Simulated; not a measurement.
# Bilayer In2Se3: surface electronic structure, part 2 of 2

Aim: the bands that angle-resolved photoemission would see on bilayer In2Se3, and the vacuum level.

DFT, PBEsol, plane-wave PAW, default files, scalar-relativistic (the session's first sound run).

So far. Step 3 (Relaxing the atoms): Moves this large partly reflect the lattice, which isn't this functional's own: the parent crystal stands at -1.0 GPa.

## 4. Bands by layer (continued)

Regions along c: top from 21.0 to 27.2 Å, middle from 13.4 to 17.8 Å.

States with weight above 0.08 nearest the zero at K of the zone, within the window kept, -6.3 to 5.2 eV (levels that the program groups as degenerate share a row):

| E (eV) | weight, total | weight, top | weight, middle |
| --- | --- | --- | --- |
| -1.61 | 1.00 | 0.23 | 0.31 |
| -1.60 | 1.00 | 0.24 | 0.30 |
| -1.15 | 1.00 | 0.23 | 0.29 |
| -1.15 | 1.00 | 0.23 | 0.30 |
| -1.09 | 1.00 | 0.19 | 0.19 |
| -0.76 | 1.00 | 0.16 | 0.28 |
| 1.95 | 1.00 | 0.21 | 0.14 |
| 1.96 | 1.00 | 0.21 | 0.14 |
| 2.38 | 1.00 | 0.15 | 0.23 |
| 2.39 | 1.00 | 0.15 | 0.23 |

States with weight above 0.08 nearest the zero at Γ of the zone, within the window kept, -6.3 to 5.2 eV (levels that the program groups as degenerate share a row):

| E (eV) | weight, total | weight, top | weight, middle |
| --- | --- | --- | --- |
| -0.90 | 1.00 | 0.07 | 0.04 |
| -0.71 | 1.00 | 0.05 | 0.60 |
| -0.71 | 1.00 | 0.05 | 0.62 |
| -0.48 | 1.00 | 0.43 | 0.09 |
| -0.47 | 1.00 | 0.42 | 0.10 |
| -0.45 | 1.00 | 0.44 | 0.03 |
| -0.45 | 1.00 | 0.44 | 0.03 |
| -0.41 | 1.00 | 0.22 | 0.25 |
| -0.33 | 1.00 | 0.04 | 0.74 |
| -0.33 | 1.00 | 0.04 | 0.75 |

States with weight above 0.08 nearest the zero at M of the zone, within the window kept, -6.3 to 5.2 eV (levels that the program groups as degenerate share a row):

| E (eV) | weight, total | weight, top | weight, middle |
| --- | --- | --- | --- |
| -2.16 | 1.00 | 0.15 | 0.22 |
| -1.89 | 1.00 | 0.29 | 0.21 |
| -1.74 | 1.00 | 0.25 | 0.40 |
| -1.47 | 1.00 | 0.27 | 0.35 |
| -0.79 | 1.00 | 0.25 | 0.19 |
| -0.66 | 1.00 | 0.19 | 0.18 |
| -0.43 | 1.00 | 0.12 | 0.34 |
| -0.32 | 1.00 | 0.12 | 0.35 |
| -0.06 | 1.00 | 0.22 | 0.17 |
| 0.37 | 1.00 | 0.19 | 0.20 |

The largest force component on a free atom is 0.096 eV/Å. The relaxation held a dispersion term that this run leaves out, so the two needn't agree; the term doesn't enter the levels. The work function differs by 0.05 eV from that of the relaxation's coarser mesh, a measure of the mesh error. At the Fermi level the DOS is 2.61 states/eV a cell, and on the broadened curves Se 4p holds 86 % of the total there.

## 5. With spin–orbit coupling

This step: DFT, PBEsol, plane-wave PAW, default files, with spin-orbit coupling.

Spin–orbit coupling splits and shifts levels of heavy atoms, so the bands are solved again with spinors.

Input file input.yaml:

```yaml
crystal:
  lattice:
    - [3.975408761, 0.0, 0.0]
    - [1.986098734, 3.444031267, 0.0]
    - [0.0, 0.0, 31.2491894059]
  atoms:
    - { symbol: Se, position: [0.3335967901, 0.3473537244, 0.7425502556] }
    - { symbol: In, position: [0.6669666008, 0.6806780454, 0.7004418978] }
    - { symbol: Se, position: [0.0002137044, 0.0133933258, 0.6422927437] }
    - { symbol: In, position: [0.3335419419, 0.3468984969, 0.5848524015] }
    - { symbol: Se, position: [0.6669326458, 0.680322385, 0.5427359021] }
    - { symbol: Se, position: [0.3331432412, 0.3443583738, 0.4572640979] }
    - { symbol: In, position: [0.6665339451, 0.6777822619, 0.4151475985] }
    - { symbol: Se, position: [-0.0001378174, 0.011287433, 0.3577072563] }
    - { symbol: In, position: [0.3331092862, 0.3440027134, 0.2995581022] }
    - { symbol: Se, position: [0.6664790969, 0.6773270344, 0.2574497444] }
kpoints:
  mp_grid: { grid: [12, 12, 1] }
  band_path:
    path:
      - [0.6666666666667, 0.3333333333333, 0.0]
      - [0.0, 0.0, 0.0]
      - [0.5, 0.0, 0.0]
      - [0.6666666666667, 0.3333333333333, 0.0]
    npoints: 20
scf:
  occupations: { method: fermi_dirac, width: 0.02 }
  n_extra_bands: 28
hamiltonian:
  xc: pbesol
  pseudopotentials: { kind: paw_fr }
output:
  forces: true
  write_potential: true
  volumetric_format: []
  fatbands: true
magnetization:
  noncollinear: true
  spin_orbit: true
```

Started as:

```bash
$ dft run input.yaml --threads 4 --pin off --max-ram 14336MiB --backend cpu --events-out ev --progress --plain --runs-dir out
```

Elapsed: 22 min, on 4 threads of Arm Neoverse V2, shared host; peak memory 8.4 GiB; 88 min of CPU time.

Numbers from this step:

```
free energy             : -54659.9624 eV
energy at zero smearing : -54659.9609 eV
smearing term TS        : 0.002863 eV
Fermi energy            : 2.379 eV
```

Electronic bands along the path, in eV, zero at the Fermi level; # counts the bands kept:

| point | #27 | #28 | #29 | #30 | #31 | #32 | #33 | #34 |
| --- | --- | --- | --- | --- | --- | --- | --- | --- |
| K | -1.15 | -1.15 | -1.10 | -1.10 | -0.77 | -0.77 | 1.93 | 1.93 |
| halfway | -0.81 | -0.81 | -0.60 | -0.60 | -0.05 | -0.05 | 1.93 | 1.93 |
| Γ | -0.33 | -0.33 | -0.32 | -0.32 | -0.21 | -0.21 | 0.94 | 0.94 |
| halfway | -0.52 | -0.52 | -0.32 | -0.32 | -0.11 | -0.11 | 1.36 | 1.36 |
| M | -0.60 | -0.60 | -0.53 | -0.53 | -0.26 | -0.26 | -0.06 | -0.06 |
| halfway | -1.24 | -1.24 | -0.60 | -0.60 | -0.46 | -0.46 | 0.93 | 0.93 |
| K | -1.15 | -1.15 | -1.10 | -1.10 | -0.77 | -0.77 | 1.93 | 1.93 |

Side by side:

| quantity | this run | base run | difference |
| --- | --- | --- | --- |
| work function, upper face (eV) | 5.903 | 5.9216 | -0.0186 |
| work function, lower face (eV) | 5.903 | 5.9216 | -0.0186 |

Of the bands kept, 2 cross the Fermi level on this path (spinor bands, one electron each).

## 6. With r²SCAN

This step: DFT, r2SCAN, plane-wave PAW, default files, scalar-relativistic.

The run is repeated with r²SCAN on the same cell, to see how much the levels hang on the functional.

input.yaml: that of step 5 with these lines changed.

```diff
@@ -18,15 +18,8 @@
   mp_grid: { grid: [12, 12, 1] }
-  band_path:
-    path:
-      - [0.6666666666667, 0.3333333333333, 0.0]
-      - [0.0, 0.0, 0.0]
-      - [0.5, 0.0, 0.0]
-      - [0.6666666666667, 0.3333333333333, 0.0]
-    npoints: 20
 scf:
   occupations: { method: fermi_dirac, width: 0.02 }
-  n_extra_bands: 28
+  n_extra_bands: 14
 hamiltonian:
-  xc: pbesol
-  pseudopotentials: { kind: paw_fr }
+  xc: r2scan
+  pseudopotentials: { kind: paw }
 output:
@@ -35,5 +28,18 @@
   volumetric_format: []
-  fatbands: true
-magnetization:
-  noncollinear: true
-  spin_orbit: true
+  eigenstates:
+    kpoints:
+      - [-0.33333333, 0.33333333, 0.0]
+      - [-0.36666667, 0.31666667, 0.0]
+      - [-0.4, 0.3, 0.0]
+      - [-0.43333333, 0.28333333, 0.0]
+      - [-0.46666667, 0.26666667, 0.0]
+      - [0.5, 0.25, 0.0]
+      # [... 40 more points ...]
+      - [-0.36666667, 0.26666667, 0.0]
+      - [-0.35, 0.3, 0.0]
+    e_range: [-8.0, 6.0]
+    unfold:
+      supercell_matrix: [[1, 0, 0], [0, 1, 0], [0, 0, 1]]
+      layers:
+        axis: 3
+        edges: [0.129447, 0.328633, 0.428816, 0.571184, 0.671366, 0.870553]
```

Run time: 2.1 min. Hardware: 4 threads; peak memory 3.4 GiB; 8.5 min of CPU time.

Numbers from this step:

```yaml
free_energy: -55322.3627 eV
fermi_energy: 2.278 eV
gap_on_the_k_mesh: 0.2571 eV
ionisation_potential_upper_face: 6.236 eV
upper_vacuum_level_less_the_lowest_empty_level_kohn_sham_affinity: 6.000 eV
ionisation_potential_lower_face: 6.236 eV
gap_on_the_path: 0.2361 eV
```

A(k,E), total over k along the path and E. Zero: valence-band maximum.

Values in eV⁻¹, 12 rows by 16 columns, each cell a mean:
```
0.9 0.7 0.5 1.9 3.2 2.8 3.2 3.0 2.5 1.7 1.2 1.1 1.0 2.0 1.4 0.9
0.2 0.2 0.3 0.6 0.6 2.5 2.5 2.7 1.2 1.1 1.6 1.6 1.6 1.1 0.6 0.2
3.0 2.6 2.5 2.7 3.2 2.2 1.7 1.8 3.0 1.5 0.9 1.2 1.3 1.0 1.4 2.8
0.5 0.9 0.9 0.4 0.2 0.6 1.3 1.0 0.3 1.3 1.2 0.3 0.2 0.7 1.5 0.6
0.1 0.2 0.3 0.6 0.7 0.6 0.6 0.6 0.6 0.5 0.9 1.8 1.8 1.3 0.3 0.1
2.2 2.5 2.6 2.8 4.8 7.2 9.9 8.5 5.6 4.3 3.6 3.5 3.5 3.0 2.1 2.1
3.2 2.8 4.1 5.3 4.8 4.6 2.0 3.4 5.5 4.7 4.0 3.7 3.5 3.6 3.8 3.2
2.9 3.6 2.8 3.1 2.3 0.7 1.0 0.9 1.1 2.6 2.9 3.4 3.7 4.0 3.5 2.7
4.1 3.5 2.9 1.1 1.6 1.3 0.9 1.1 1.7 1.4 1.9 1.2 0.6 0.9 2.7 4.2
0.7 1.1 2.5 3.1 1.7 1.0 0.8 0.9 1.3 2.3 2.3 2.5 2.9 2.7 1.8 0.8
3.1 2.6 1.1 0.3 0.4 0.8 1.0 0.9 0.6 0.4 1.3 1.8 1.8 1.9 2.3 3.0
0.1 0.1 0.1 0.1 0.0 0.0 0.0 0.0 0.0 0.0 0.1 0.1 0.2 0.2 0.1 0.1
```
Columns: k along the path (Å⁻¹) from 0 to 2.49; rows upwards: E (eV) from -7.55 to 5.36.

Peaks of A(k,E) at the labelled points: for each region the eleven nearest the zero at most, each over 6 % of that point's highest, and the highest may be left out; weight and spread sum the levels within three half widths or 0.3 eV, so near peaks share levels. Peaks of the spectral function, the first 40 of 99 rows:

| point | weight on | E (eV) | A (1/eV) | weight near the peak | rms spread of levels (eV) |
| --- | --- | --- | --- | --- | --- |
| K | total | -4.15 | 4.696 | 2 | 0.073 |
| K | total | -4.05 | 4.816 | 2 | 0.073 |
| K | total | -3.59 | 7.451 | 2 | 0.001 |
| K | total | -3.29 | 7.716 | 4 | 0.193 |
| K | total | -3.05 | 4.735 | 3 | 0.114 |
| K | total | -2.71 | 3.839 | 1 | 0 |
| K | total | -1.53 | 6.981 | 2 | 0.002 |
| K | total | -1.11 | 10.18 | 3 | 0.005 |
| K | total | -0.79 | 4.15 | 1 | 0 |
| K | total | 2.35 | 6.755 | 2 | 0.003 |
| K | total | 2.75 | 6.741 | 2 | 0.002 |
| K | top | -4.05 | 0.955 | 0.382 | 0.072 |
| K | top | -3.59 | 0.931 | 0.229 | 0.001 |
| K | top | -3.29 | 1.267 | 0.698 | 0.188 |
| K | top | -3.05 | 1.106 | 0.584 | 0.12 |
| K | top | -2.71 | 0.908 | 0.243 | 0 |
| K | top | -1.53 | 1.677 | 0.489 | 0.002 |
| K | top | -1.11 | 2.108 | 0.622 | 0.005 |
| K | top | -0.79 | 0.708 | 0.157 | 0 |
| K | top | 2.35 | 1.433 | 0.433 | 0.003 |
| K | top | 2.75 | 0.98 | 0.282 | 0.002 |
| K | top | 5.03 | 0.571 | 0.173 | 0 |
| K | middle | -4.17 | 1.245 | 0.472 | 0.069 |
| K | middle | -3.59 | 1.876 | 0.52 | 0.001 |
| K | middle | -3.29 | 1.386 | 0.95 | 0.22 |
| K | middle | -3.05 | 1.549 | 0.689 | 0.12 |
| K | middle | -2.71 | 1.369 | 0.373 | 0 |
| K | middle | -1.53 | 2.028 | 0.584 | 0.002 |
| K | middle | -1.11 | 2.794 | 0.821 | 0.005 |
| K | middle | -0.79 | 1.17 | 0.285 | 0 |
| K | middle | 2.35 | 0.915 | 0.259 | 0.003 |
| K | middle | 2.75 | 1.468 | 0.445 | 0.002 |
| K | middle | 5.03 | 0.95 | 0.297 | 0 |
| Γ | total | -5.37 | 3.621 | 2 | 0.13 |
| Γ | total | -3.53 | 3.343 | 1 | 0 |
| Γ | total | -2.91 | 3.369 | 1 | 0 |
| Γ | total | -0.99 | 15.06 | 6 | 0.128 |
| Γ | total | -0.69 | 10.35 | 8 | 0.218 |
| Γ | total | -0.43 | 17.83 | 9 | 0.138 |
| Γ | total | 1.49 | 3.377 | 1 | 0 |

From the valence-band maximum. Planar mean, electrostatic potential against z:

| z (Å) | planar mean, electrostatic potential (eV) |
| --- | --- |
| 0 | 6.24 |
| 1 | 6.24 |
| 2 | 6.24 |
| 3 | 6.24 |
| 4 | 6.24 |
| 5 | 6.23 |
| 6 | 6.15 |
| 7 | 4.45 |
| 8 | -1.71 |
| 9 | -6.43 |
| 10 | -2.93 |
| 11 | -1.72 |
| 12 | -1.29 |
| 13 | -6.74 |
| 14 | -3.11 |
| 15 | 1.45 |
| 16 | 3.66 |
| 17 | -2.02 |
| 18 | -6.55 |
| 19 | -2.23 |
| 20 | -1.72 |
| 21 | -1.24 |
| 22 | -6.77 |
| 23 | -2.66 |
| 24 | 2.37 |
| 25 | 6.06 |
| 26 | 6.23 |
| 27 | 6.24 |
| 28 | 6.24 |
| 29 | 6.24 |
| 30 | 6.24 |
| 31 | 6.24 |

## 7. Summary of results

```
work function : 5.92 eV
```

What this shows: The Fermi level of bilayer In2Se3 lies 5.92 eV below the vacuum. At 21.2 eV the valence spectrum has its highest listed peaks within 10.1 eV at 0.8 eV (Se 4p), 1.4 eV (Se 4p) and 5.3 eV (Se 4p). At 1486.7 eV the valence spectrum has its highest listed peaks within 13 eV at 0.8 eV (Se 4p), 1.4 eV (Se 4p), 5.3 eV (Se 4p) and 11.7 eV (Se 4s), and the deeper In 4d line at 14.1 eV is higher still (without the spin–orbit splitting that a measurement shows). The shell named is the one with most of the intensity, cross sections included, not always the one with most states there. In the main run, from 1486.7 eV towards hard X-rays the Se 4s share grows by 23 points, as its cross section falls more slowly with photon energy than those of the shells it gains on. With spin-orbit coupling on, the work function stays within 0.02 eV. The structure comes from a computed Materials Project entry, not from a measurement. The in-plane lattice is the parent's, not this functional's own. Where the k-mesh misses a band edge that the path finds, ionisation potential and affinity are moved to the path's edges (step: r2scan). Semilocal functionals put filled localised shells such as In 4d too near the top of the filled states. Small or evenly spaced maxima in the DOS and spectra can be ripples of the k-mesh.

[Logs are printed without paths, hosts, clocks, repeated set-up lines and the standing remarks that a program may print on its own settings, such as how far it seeks lower states.]

[Hosts, paths, dates, database ids (printed as entryN), source tags and the programs' standing remarks are cut or masked in the printed files.]

[Maps of the electrostatic potential energy from the program leave out the sawtooth potential of an applied field or a dipole correction, so their vacuum need not be flat; work functions include it.]
